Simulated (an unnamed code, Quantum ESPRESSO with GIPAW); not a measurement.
# Reading a 11B spectrum of B2O3

A crystal of composition B2O3 (one database entry, not always the ambient form) has the 11B spectrum and parameters below, calculated by GIPAW (PBEsol; quadrupolar values from a field gradient by the unnamed code; shifts against BF3.Et2O, scatter of the reference line 2 ppm; spans on the shift scale).

Simulated spectrum: 11B fast MAS, 16.4 T (224.1 MHz), central transition to second order, lines broadened by 0.5 ppm; rigid lattice, with dipolar and J couplings and satellite transitions left out.

δ (ppm), intensity and a bar:
```
     0.97       0.00 
     0.81       0.00 
     0.65       0.01 
     0.49       0.01 
     0.34       0.01 
     0.18       0.01 
     0.01       0.01 
    -0.13       0.01 
    -0.30       0.02 #
    -0.46       0.03 #
    -0.61       0.05 #
    -0.77       0.13 ####
    -0.93       0.33 ##########
    -1.09       0.66 ####################
    -1.24       0.91 ###########################
    -1.40       1.00 ##############################
    -1.56       0.94 ############################
    -1.71       0.76 #######################
    -1.87       0.49 ###############
    -2.04       0.26 ########
    -2.19       0.13 ####
    -2.35       0.06 ##
    -2.51       0.03 #
    -2.67       0.02 #
    -2.82       0.01 
    -2.98       0.01 
    -3.14       0.01 
    -3.29       0.01 
    -3.45       0.01 
    -3.62       0.00 
    -3.76       0.00 
    -3.93       0.00 
    -4.09       0.00 
    -4.24       0.00
```

Most prominent maxima (ppm: height): -1.40: 1.00.

| line | δ_iso (ppm) | relative area | span (ppm) | skew | \|C_Q\| (MHz) | η_Q |
| --- | --- | --- | --- | --- | --- | --- |
| A | -1.0 | 1 | 23.8 | 0.77 | 0.99 | 0.20 |

**Question.** What do these values say of the surroundings and site symmetry of B?

A: η_Q above zero rules out an axis of order three or more.  The structure behind these values (space group Cmc2_1; other structures could give like values):

| line | surroundings | neighbours | bonds (Å) | site symmetry |
| --- | --- | --- | --- | --- |
| A | BO4 | 4 | 1.38 to 1.51 | 1 |

Wall times in the study that this comes from, which may hold more runs than are used here (PBEsol, B2O3, 10 atoms, k-mesh 4×4×4), on shared hosts:

| program | run | cutoff | hardware | wall time |
| --- | --- | --- | --- | --- |
| unnamed code | SCF and fields at the nuclei | 420 eV | 4 threads of Arm Neoverse V1 | 1.7 s |

Each time is that of one step. Some steps read the files of earlier runs, which need not all be listed here.

[Banner, clock, file and message-heading lines were taken out of the pw.x and gipaw.x logs.]

[Logs are printed without paths, hosts, clocks, repeated set-up lines and the standing remarks that a program may print on its own settings, such as how far it seeks lower states.]

[Hosts, paths, dates, database ids (printed as entryN), source tags and the programs' standing remarks are cut or masked in the printed files.]

[This study's Quantum ESPRESSO runs used a patched development version (8.0dev).]
